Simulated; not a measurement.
# Charge state −2 of S_i (8-fold void) in Li9S3N (Pm-3m)

Aim: the structure, spin and electronic states of S_i (8-fold void) in Li9S3N (Pm-3m) with charge −2. The model is a cell of 104 host atoms with 1 S put in.

Program: an electronic-structure code. Level of theory: plane-wave PAW DFT, PBEsol; relaxation and single points of a defect supercell at fixed charge in a uniform background. Results are calculated unless marked as measured.

### 1. Set-up

The cell holds 105 atoms: 72 Li, 25 S and 8 N. Its edges and angles: a = 10.909 Å, b = 10.909 Å, c = 10.909 Å, α = 90.0°, β = 90.0°, γ = 90.0°. It derives from Li9S3N (space group Pm-3m). Nearest the centre at fractional (0.000, 0.000, 0.250): S105 at 0.00 Å, Li9 at 2.28 Å, Li53 at 2.28 Å, Li34 at 2.28 Å, Li81 at 2.28 Å, Li57 at 2.28 Å, Li30 at 2.28 Å, Li2 at 2.28 Å. The cell carries charge −2.

Screening for the image-charge correction: ε∞ = 4.54, ε0 = 11.18, from a response run on this crystal (DFPT, PBEsol) at that run's own cell.

The cell's shortest repeat is 10.9 Å.

### 2. Relaxation, PBEsol

Each atom starts 0.05 Å or so off its site in a random direction: a symmetric start keeps its symmetry, and would miss off-centre moves and Jahn–Teller distortions. Forces are taken at one point at (¼, ¼, ¼). The cell holds 2 electrons more than the neutral one, with a uniform background that keeps it neutral on the whole.

Input file qm2.relax/input.yaml:

```yaml
crystal:
  lattice:
    - [5.45472802, 0.0, 0.0]
    - [0.0, 5.45472802, 0.0]
    - [0.0, 0.0, 5.45472802]
  atoms:
    - { symbol: Li, position: [0.78303726, 0.21696274, 0.78303726] }
    - { symbol: Li, position: [0.21696274, 0.21696274, 0.21696274] }
    - { symbol: Li, position: [0.78303726, 0.78303726, 0.78303726] }
    - { symbol: Li, position: [0.21696274, 0.78303726, 0.21696274] }
    - { symbol: Li, position: [0.78303726, 0.21696274, 0.21696274] }
    - { symbol: Li, position: [0.78303726, 0.78303726, 0.21696274] }
    - { symbol: Li, position: [0.5, 0.5, 0.5] }
    - { symbol: Li, position: [0.21696274, 0.78303726, 0.78303726] }
    - { symbol: Li, position: [0.21696274, 0.21696274, 0.78303726] }
    - { symbol: S, position: [0.5, 0.5, 0.0] }
    - { symbol: S, position: [0.0, 0.5, 0.5] }
    - { symbol: S, position: [0.5, 0.0, 0.5] }
    - { symbol: "N", position: [0.0, 0.0, 0.0] }
  supercell: [2, 2, 2]
  defects: [{ interstitial: { symbol: S, position: [0.0, 0.0, 0.25] } }]
total_charge: -2
basis:
  ecutwfc: 420
  xc_grid: 2
hamiltonian:
  xc: pbesol
kpoints:
  mp_grid: { grid: [1, 1, 1], shift: [0.25, 0.25, 0.25] }
scf:
  occupations: { method: fixed }
  max_iter: 100
output:
  forces: true
  charged_corrections: { epsilon: 4.54, static_epsilon: 11.18 }
relax:
  f_tol: 0.02
  max_steps: 80
  random_displacement: { amplitude: 0.05, seed: 7152 }
checkpoint:
  write: "../qm2.relax.run"
  compress: false
  write_wavefunctions: true
  write_every: 100000
```

Started as:

```
$ dft run input.yaml --threads 4 --pin off --max-ram 7536MiB --backend cpu --events-out ev --progress --plain --runs-dir out
```

Numbers of over 12 decimals in the logs are rounded to 6 here.

Output:

```text
[... repeated set-up lines and file paths are left out, and long positions are rounded to six places ...]
Engine: dft, aarch64-unknown-linux-gnu
Pseudopotentials: kind: paw
Pseudopotential: Li, paw, valence charge 3, recommended cutoff 420 eV (normal), Li.paw
Pseudopotential: S, paw, valence charge 6, recommended cutoff 420 eV (normal), S.paw
Pseudopotential: N, paw, valence charge 5, recommended cutoff 420 eV (normal), N.paw
Functional definition: PBEsol
  exchange = pbesol_x
  correlation = pbesol_c
Crystal: 105 atoms, lattice volume = 1298.402 Å³
Basis set: ecut = 420 eV, 25413 PW (Γ), exchange–correlation on 150×150×150 points (8 copies of the dense FFT grid, shifted against one another)
Bands: 309, of which v1, the nominal top of the filled ones, is band 204 counted from 1 (203 counted from 0)
Symmetry: 1 space group operations
k-points: 1
Non-local potential: Li, projectors of the file, l = 0: 3, l = 1: 2, l = 2: 1
Non-local potential: S, projectors of the file, l = 0: 2, l = 1: 2, l = 2: 2
Non-local potential: N, projectors of the file, l = 0: 2, l = 1: 2, l = 2: 1
PAW form: soft (Blöchl's): semilocal exchange-correlation on the pseudo side does not see the compensation charge
PAW frozen core: S, regenerated for the run's functional, and the local potential with it (the file was generated under x = pbe(κ = 0.804, μ = 0.219515), c = pbe(β = 0.066725))
PAW frozen core: N, regenerated for the run's functional, and the local potential with it (the file was generated under x = pbe(κ = 0.804, μ = 0.219515), c = pbe(β = 0.066725))
PAW one-centre angular grid: Li, 110 points (default); XC on 64 Gauss nodes
PAW one-centre angular grid: S, 110 points (default); XC on 64 Gauss nodes
PAW one-centre angular grid: N, 110 points (default); XC on 64 Gauss nodes
Initial density: superposition of atomic densities (neutral atoms scaled as one to the charged cell's electrons: chi_scale 0, normalization atom), corrected by the library's trained network
Initial wavefunctions: pseudopotential atomic-orbital guess
Functional: x = pbesol(κ = 0.804, μ = 0.123457), c = pbesol(β = 0.046)
SCF iter   1: F=—  HF=-39861.880214 eV  |F-HF|=—  |Δ(HF+E_count)|=         —  Δρ=1.10e-2  dr2=3.21e0  ethr=1.77e-3  ⟨swp⟩=5.0  Hψ=935  notcnv=0  defer=102
preconditioner: auto → Resta (q_TF=auto, 2.250 Å⁻¹)  ε∞=3.4  [insulator: Δε(μ)=1.249 eV  Ē_g=10.792 eV  n_scr=250 (ndim 8)  ℏωp=16.7 eV  f_vac=0.000  ε∞_Penn≈3.4]
SCF iter   2: F=—  HF=-39861.128755 eV  |F-HF|=—  |Δ(HF+E_count)|=   7.51e-1  Δρ=5.19e-3  dr2=3.99e-1  ethr=7.87e-4  ⟨swp⟩=2.0  Hψ=429  notcnv=0  defer=103
SCF iter   3: F=—  HF=-39861.041597 eV  |F-HF|=—  |Δ(HF+E_count)|=   8.72e-2  Δρ=2.51e-3  dr2=1.23e-1  ethr=9.79e-5  ⟨swp⟩=2.0  Hψ=427  notcnv=0  defer=103
SCF iter   4: F=—  HF=-39861.013060 eV  |F-HF|=—  |Δ(HF+E_count)|=   2.85e-2  Δρ=1.00e-3  dr2=1.69e-2  ethr=3.01e-5  ⟨swp⟩=2.0  Hψ=322  notcnv=0  defer=103
SCF iter   5: F=—  HF=-39861.010351 eV  |F-HF|=—  |Δ(HF+E_count)|=   2.71e-3  Δρ=3.82e-4  dr2=2.40e-3  ethr=4.14e-6  ⟨swp⟩=2.0  Hψ=319  notcnv=0  defer=103
SCF iter   6: F=—  HF=-39861.009459 eV  |F-HF|=—  |Δ(HF+E_count)|=   8.91e-4  Δρ=2.21e-4  dr2=9.87e-4  ethr=5.87e-7  ⟨swp⟩=2.0  Hψ=418  notcnv=0  defer=103
SCF iter   7: F=—  HF=-39861.009362 eV  |F-HF|=—  |Δ(HF+E_count)|=   9.78e-5  Δρ=5.80e-5  dr2=4.06e-5  ethr=2.42e-7  ⟨swp⟩=2.0  Hψ=419  notcnv=0  defer=103
SCF iter   8: F=-39861.009367 eV  HF=-39861.009371 eV  |F-HF|=4.38e-6  |Δ(HF+E_count)|=   9.53e-6  Δρ=1.98e-5  dr2=7.97e-6  ethr=2.45e-9  ⟨swp⟩=4.0  Hψ=676  notcnv=0
SCF 1 converged in 8 iterations: F = -39861.009367 eV  dr2 = 7.97e-6
  greatest PAW one-centre occupation: 1.000 electrons in one spin orbital (limit 2), on the Li atom at site 52 (counted from 0), in its partial waves of l = 0
relax step   1: F+E_penalty+E_count = -39861.00936680 eV  Δ(F+E_penalty+E_count) = +0.000e0 eV  max|allowed force component| = 2.894e0 eV/Å  Δτ_max = 0.0000 Å  (8 SCF iters, dr2 threshold 1.00e-5 eV, accepted)
[... the SCF cycles and remarks between the steps are left out from here to the last step ...]
relax step   2: F+E_penalty+E_count = -39863.56530239 eV  Δ(F+E_penalty+E_count) = -2.556e0 eV  max|allowed force component| = 1.514e0 eV/Å  Δτ_max = 0.1951 Å  (6 SCF iters, dr2 threshold 1.00e-4 eV, accepted)
relax step   3: F+E_penalty+E_count = -39864.13567068 eV  Δ(F+E_penalty+E_count) = -5.704e-1 eV  max|allowed force component| = 1.198e0 eV/Å  Δτ_max = 0.1373 Å  (6 SCF iters, dr2 threshold 1.00e-4 eV, accepted)
relax step   4: F+E_penalty+E_count = -39864.32501756 eV  Δ(F+E_penalty+E_count) = -1.893e-1 eV  max|allowed force component| = 1.414e-1 eV/Å  Δτ_max = 0.2000 Å  (6 SCF iters, dr2 threshold 1.00e-4 eV, accepted)
relax step   5: F+E_penalty+E_count = -39864.38416315 eV  Δ(F+E_penalty+E_count) = -5.915e-2 eV  max|allowed force component| = 1.030e-1 eV/Å  Δτ_max = 0.2000 Å  (7 SCF iters, dr2 threshold 1.25e-6 eV, accepted)
relax step   6: F+E_penalty+E_count = -39864.42906111 eV  Δ(F+E_penalty+E_count) = -4.490e-2 eV  max|allowed force component| = 1.467e-1 eV/Å  Δτ_max = 0.1955 Å  (8 SCF iters, dr2 threshold 6.63e-7 eV, accepted)
relax step   7: F+E_penalty+E_count = -39864.46144422 eV  Δ(F+E_penalty+E_count) = -3.238e-2 eV  max|allowed force component| = 2.164e-1 eV/Å  Δτ_max = 0.1902 Å  (6 SCF iters, dr2 threshold 1.14e-5 eV, accepted)
relax step   8: F+E_penalty+E_count = -39864.50203120 eV  Δ(F+E_penalty+E_count) = -4.059e-2 eV  max|allowed force component| = 6.996e-2 eV/Å  Δτ_max = 0.2000 Å  (5 SCF iters, dr2 threshold 4.68e-5 eV, accepted)
relax step   9: F+E_penalty+E_count = -39864.53173834 eV  Δ(F+E_penalty+E_count) = -2.971e-2 eV  max|allowed force component| = 3.649e-2 eV/Å  Δτ_max = 0.2000 Å  (8 SCF iters, dr2 threshold 5.12e-7 eV, accepted)
relax step  10: F+E_penalty+E_count = -39864.53971324 eV  Δ(F+E_penalty+E_count) = -7.975e-3 eV  max|allowed force component| = 1.017e-1 eV/Å  Δτ_max = 0.1910 Å  (8 SCF iters, accepted)
relax step  11: F+E_penalty+E_count = -39864.54581102 eV  Δ(F+E_penalty+E_count) = -6.098e-3 eV  max|allowed force component| = 4.880e-2 eV/Å  Δτ_max = 0.0204 Å  (5 SCF iters, dr2 threshold 2.81e-6 eV, accepted)
relax step  12: F+E_penalty+E_count = -39864.55338092 eV  Δ(F+E_penalty+E_count) = -7.570e-3 eV  max|allowed force component| = 7.519e-3 eV/Å  Δτ_max = 0.0697 Å  (7 SCF iters, dr2 threshold 5.48e-7 eV, accepted)
relax step  13: F+E_penalty+E_count = -39864.55338095 eV  Δ(F+E_penalty+E_count) = -2.392e-8 eV  max|allowed force component| = 7.513e-3 eV/Å  Δτ_max = 0.0000 Å  (2 SCF iters, accepted)
SCF iter   1: F=—  HF=-39864.556169 eV  |F-HF|=—  |Δ(HF+E_count)|=         —  Δρ=1.24e-3  dr2=1.54e-2  ethr=5.54e-5  ⟨swp⟩=6.0  Hψ=676  notcnv=0  defer=103
SCF iter   2: F=—  HF=-39864.555725 eV  |F-HF|=—  |Δ(HF+E_count)|=   4.44e-4  Δρ=6.70e-4  dr2=4.00e-3  ethr=3.76e-6  ⟨swp⟩=2.0  Hψ=321  notcnv=0  defer=103
SCF iter   3: F=—  HF=-39864.556168 eV  |F-HF|=—  |Δ(HF+E_count)|=   4.43e-4  Δρ=3.18e-4  dr2=1.67e-3  ethr=9.80e-7  ⟨swp⟩=2.0  Hψ=398  notcnv=0  defer=102
SCF iter   4: F=—  HF=-39864.555864 eV  |F-HF|=—  |Δ(HF+E_count)|=   3.04e-4  Δρ=6.47e-5  dr2=6.29e-5  ethr=4.10e-7  ⟨swp⟩=2.0  Hψ=316  notcnv=0  defer=101
SCF iter   5: F=—  HF=-39864.554895 eV  |F-HF|=—  |Δ(HF+E_count)|=   9.68e-4  Δρ=1.78e-5  dr2=3.37e-6  ethr=1.54e-8  ⟨swp⟩=2.0  Hψ=412  notcnv=0  defer=101
SCF iter   6: F=—  HF=-39864.554898 eV  |F-HF|=—  |Δ(HF+E_count)|=   2.30e-6  Δρ=6.37e-6  dr2=5.94e-7  ethr=8.26e-10  ⟨swp⟩=2.0  Hψ=398  notcnv=0  defer=101
SCF iter   7: F=—  HF=-39864.554898 eV  |F-HF|=—  |Δ(HF+E_count)|=   9.97e-8  Δρ=4.55e-6  dr2=3.22e-7  ethr=1.46e-10  ⟨swp⟩=2.0  Hψ=316  notcnv=0  defer=101
SCF iter   8: F=-39864.554898 eV  HF=-39864.554898 eV  |F-HF|=1.26e-9  |Δ(HF+E_count)|=   5.16e-8  Δρ=7.79e-7  dr2=7.70e-9  ethr=2.45e-11  ⟨swp⟩=1.0  Hψ=629  notcnv=0
SCF 14 converged in 8 iterations: F = -39864.554898 eV  dr2 = 7.70e-9
relax step  14: F+E_penalty+E_count = -39864.55489773 eV  Δ(F+E_penalty+E_count) = -1.517e-3 eV  max|allowed force component| = 1.257e-2 eV/Å  Δτ_max = 0.0794 Å  (8 SCF iters, accepted)
NSCF: frozen V_eff on 1 k-points
the band table was solved once a step of the walk had ended and its energy, with any forces and stress, was formed, with the checks that follow a solve (1416 applications of the Hamiltonian). They found nothing against the state; [...]
SCF converged after 8 iterations
Free energy (F): -39864.554898 eV
Harris-Foulkes:  -39864.554898 eV  (|F-HF|=1.26e-9)
Internal energy: -39864.554898 eV  (E = F + TS)
E sigma→0 (E₀):  -39864.554898 eV
Fermi energy:    4.750060 eV
--- Per-component energies (eV) ---
  E_band       = -5884.739734
  E_kinetic    = 5405.502883
  E_local      = -12821.045201  (includes V_loc(G=0)·N_el)
  E_nonlocal   = -1301.159214
  E_hartree    = 3919.489438
  E_xc         = -3722.320564
  E_vxc        = -3888.618615  (∫ρ·V_xc dr)
  E_paw        = -16996.585587  (= ΣΔE_a)
  E_vpaw       = -1118.399541  (= ΣTr[D̂ρ^β])
  E_aug_tail   = 0.001986  (compensation charges beyond the density's cutoff)
  E_ewald      = -14350.212163
  E_core_change = 1.773523  (= ΣΔE_core)
  E_smearing   = -0.000000  (= −TS)
  E_closure    = 0.000000  (closes the sum)
  E_deformation_potential = -28.443594  (in the stress; not in F)
  Σ components = -39864.554898   (vs F -39864.554898, Δ=0.00e0)
--- Forces (eV/Å), atoms counted from 1 ---
  atom   1  Li     0.00109485    -0.00070673     0.00613671
  atom   2  Li    -0.00310457    -0.01071337     0.00727801
  [... 6 atoms left out ...]
  atom   9  Li    -0.00051447    -0.00710339     0.00161552
  [... 20 atoms left out ...]
  atom  30  Li    -0.01256534     0.00544628     0.00416334
  [... 3 atoms left out ...]
  atom  34  Li    -0.00741399    -0.00377398     0.00097398
  [... 2 atoms left out ...]
  atom  37  S      0.00434140     0.00161658    -0.00694291
  [... 15 atoms left out ...]
  atom  53  Li     0.00553174     0.00240007    -0.00055597
  [... 3 atoms left out ...]
  atom  57  Li     0.00937750    -0.00147540     0.00719641
  [... 23 atoms left out ...]
  atom  81  Li    -0.00318582     0.00766946     0.00153447
  [... 2 atoms left out ...]
  atom  84  Li     0.00085647     0.00943431     0.00825712
  [... 20 atoms left out ...]
  atom 105  S     -0.00374899     0.00749534     0.00073775
  max |Σ_I F_I| component: 2.22e-5 eV/Å
--- Charged-cell corrections in eV (Makov–Payne, q = -2.000 e, ε = 11.180) ---
  F (periodic)     = -39864.554898  (uncorrected; the corrections below are reported, never added to it)
  E_corr1          = +0.669949  (monopole, q²α_M/2εL)
  F Makov-Payne    = -39863.884949  (F + E_corr1; no measured alignment; for a localised charge, not one spread in a band: unchecked)
  no potential alignment in this run, which stands beside a crystal: run the host's input off dft write-host-input, and read the two finished runs by dft place-levels (neither reads a slab, a wire or a sheet, whose cell leaves a vacuum)
--- Band table (eV) ---
  k-point 0: bands = ["-41.5901", "-41.5857", "-41.5813", "-41.5741", [... 301 left out ...] "11.9837", "11.9923", "11.9962", "12.0569"]
--- Relaxed structure (14 steps of the walk, 14 accepted, 0 SCFs on fresh bases) ---
  F+E_penalty+E_count = -39864.55489773 eV   max|allowed force component| = 1.257e-2 eV/Å
  atoms:
    - { symbol: Li, position: [0.390628, 0.106449, 0.395325] }
    - { symbol: Li, position: [0.039438, 0.144447, 0.093126] }
    [... 6 atoms left out ...]
    - { symbol: Li, position: [0.037160, 0.145459, 0.407916] }
    [... 20 atoms left out ...]
    - { symbol: Li, position: [0.142632, 0.957994, 0.095099] }
    [... 3 atoms left out ...]
    - { symbol: Li, position: [0.143365, 0.961241, 0.406180] }
    [... 2 atoms left out ...]
    - { symbol: S, position: [-0.006303, 0.710278, 0.250058] }
    [... 15 atoms left out ...]
    - { symbol: Li, position: [0.853513, 0.039075, 0.408076] }
    [... 3 atoms left out ...]
    - { symbol: Li, position: [0.853785, 0.040943, 0.092543] }
    [... 23 atoms left out ...]
    - { symbol: Li, position: [0.960044, 0.855903, 0.407172] }
    [... 2 atoms left out ...]
    - { symbol: Li, position: [0.957508, 0.856128, 0.093335] }
    [... 20 atoms left out ...]
    - { symbol: S, position: [-0.002617, 0.001794, 0.250574] }
```

Wall time 3.8 min (4 threads of Arm Neoverse V2, shared host); peak memory 2.3 GiB.

Step by step:

```csv
step,energy less that of the first step (eV),largest force component (eV/Å)
1,0.0000,2.8939
2,-2.5559,1.5144
3,-3.1263,1.1975
4,-3.3157,0.1414
5,-3.3748,0.1030
6,-3.4197,0.1467
7,-3.4521,0.2164
8,-3.4927,0.0700
9,-3.5224,0.0365
10,-3.5303,0.1017
11,-3.5364,0.0488
12,-3.5440,0.0075
13,-3.5440,0.0075
14,-3.5455,0.0126
```

The atoms that moved most (Å, from the sites as typed, ahead of the random displacement, the mean shift of all atoms taken out):

```csv
atom,dx,dy,dz,length
Li9,-0.775,0.404,0.177,0.892
Li53,-0.412,-0.757,0.178,0.880
Li34,0.384,0.761,0.158,0.867
Li2,-0.750,0.393,-0.170,0.864
Li81,0.751,-0.388,0.169,0.862
Li57,-0.409,-0.736,-0.176,0.860
Li84,0.723,-0.386,-0.167,0.836
Li30,0.376,0.726,-0.148,0.831
```

The largest force component ends at 0.0126 eV/Å, within the tolerance of 0.02 eV/Å. The energy fell by 3.55 eV, counted from the randomly displaced start.

Neighbours of S105 at the end:

```csv
atom,distance (Å)
Li53,2.362
Li2,2.363
Li9,2.365
Li57,2.368
Li34,2.369
Li30,2.370
Li81,2.370
Li84,2.378
```

(Part 1 of 2 ends here.)

[Logs are printed without paths, hosts, clocks, repeated set-up lines and the standing remarks that a program may print on its own settings, such as how far it seeks lower states.]

[Hosts, paths, dates, database ids (printed as entryN), source tags and the programs' standing remarks are cut or masked in the printed files.]

[A defect's name tells the site on which it was built; relaxed atoms can leave that site.]

[For some hosts the program warned that the k-mesh of the response run may be too coarse for force constants and the static dielectric constant; such warnings are not shown here.]
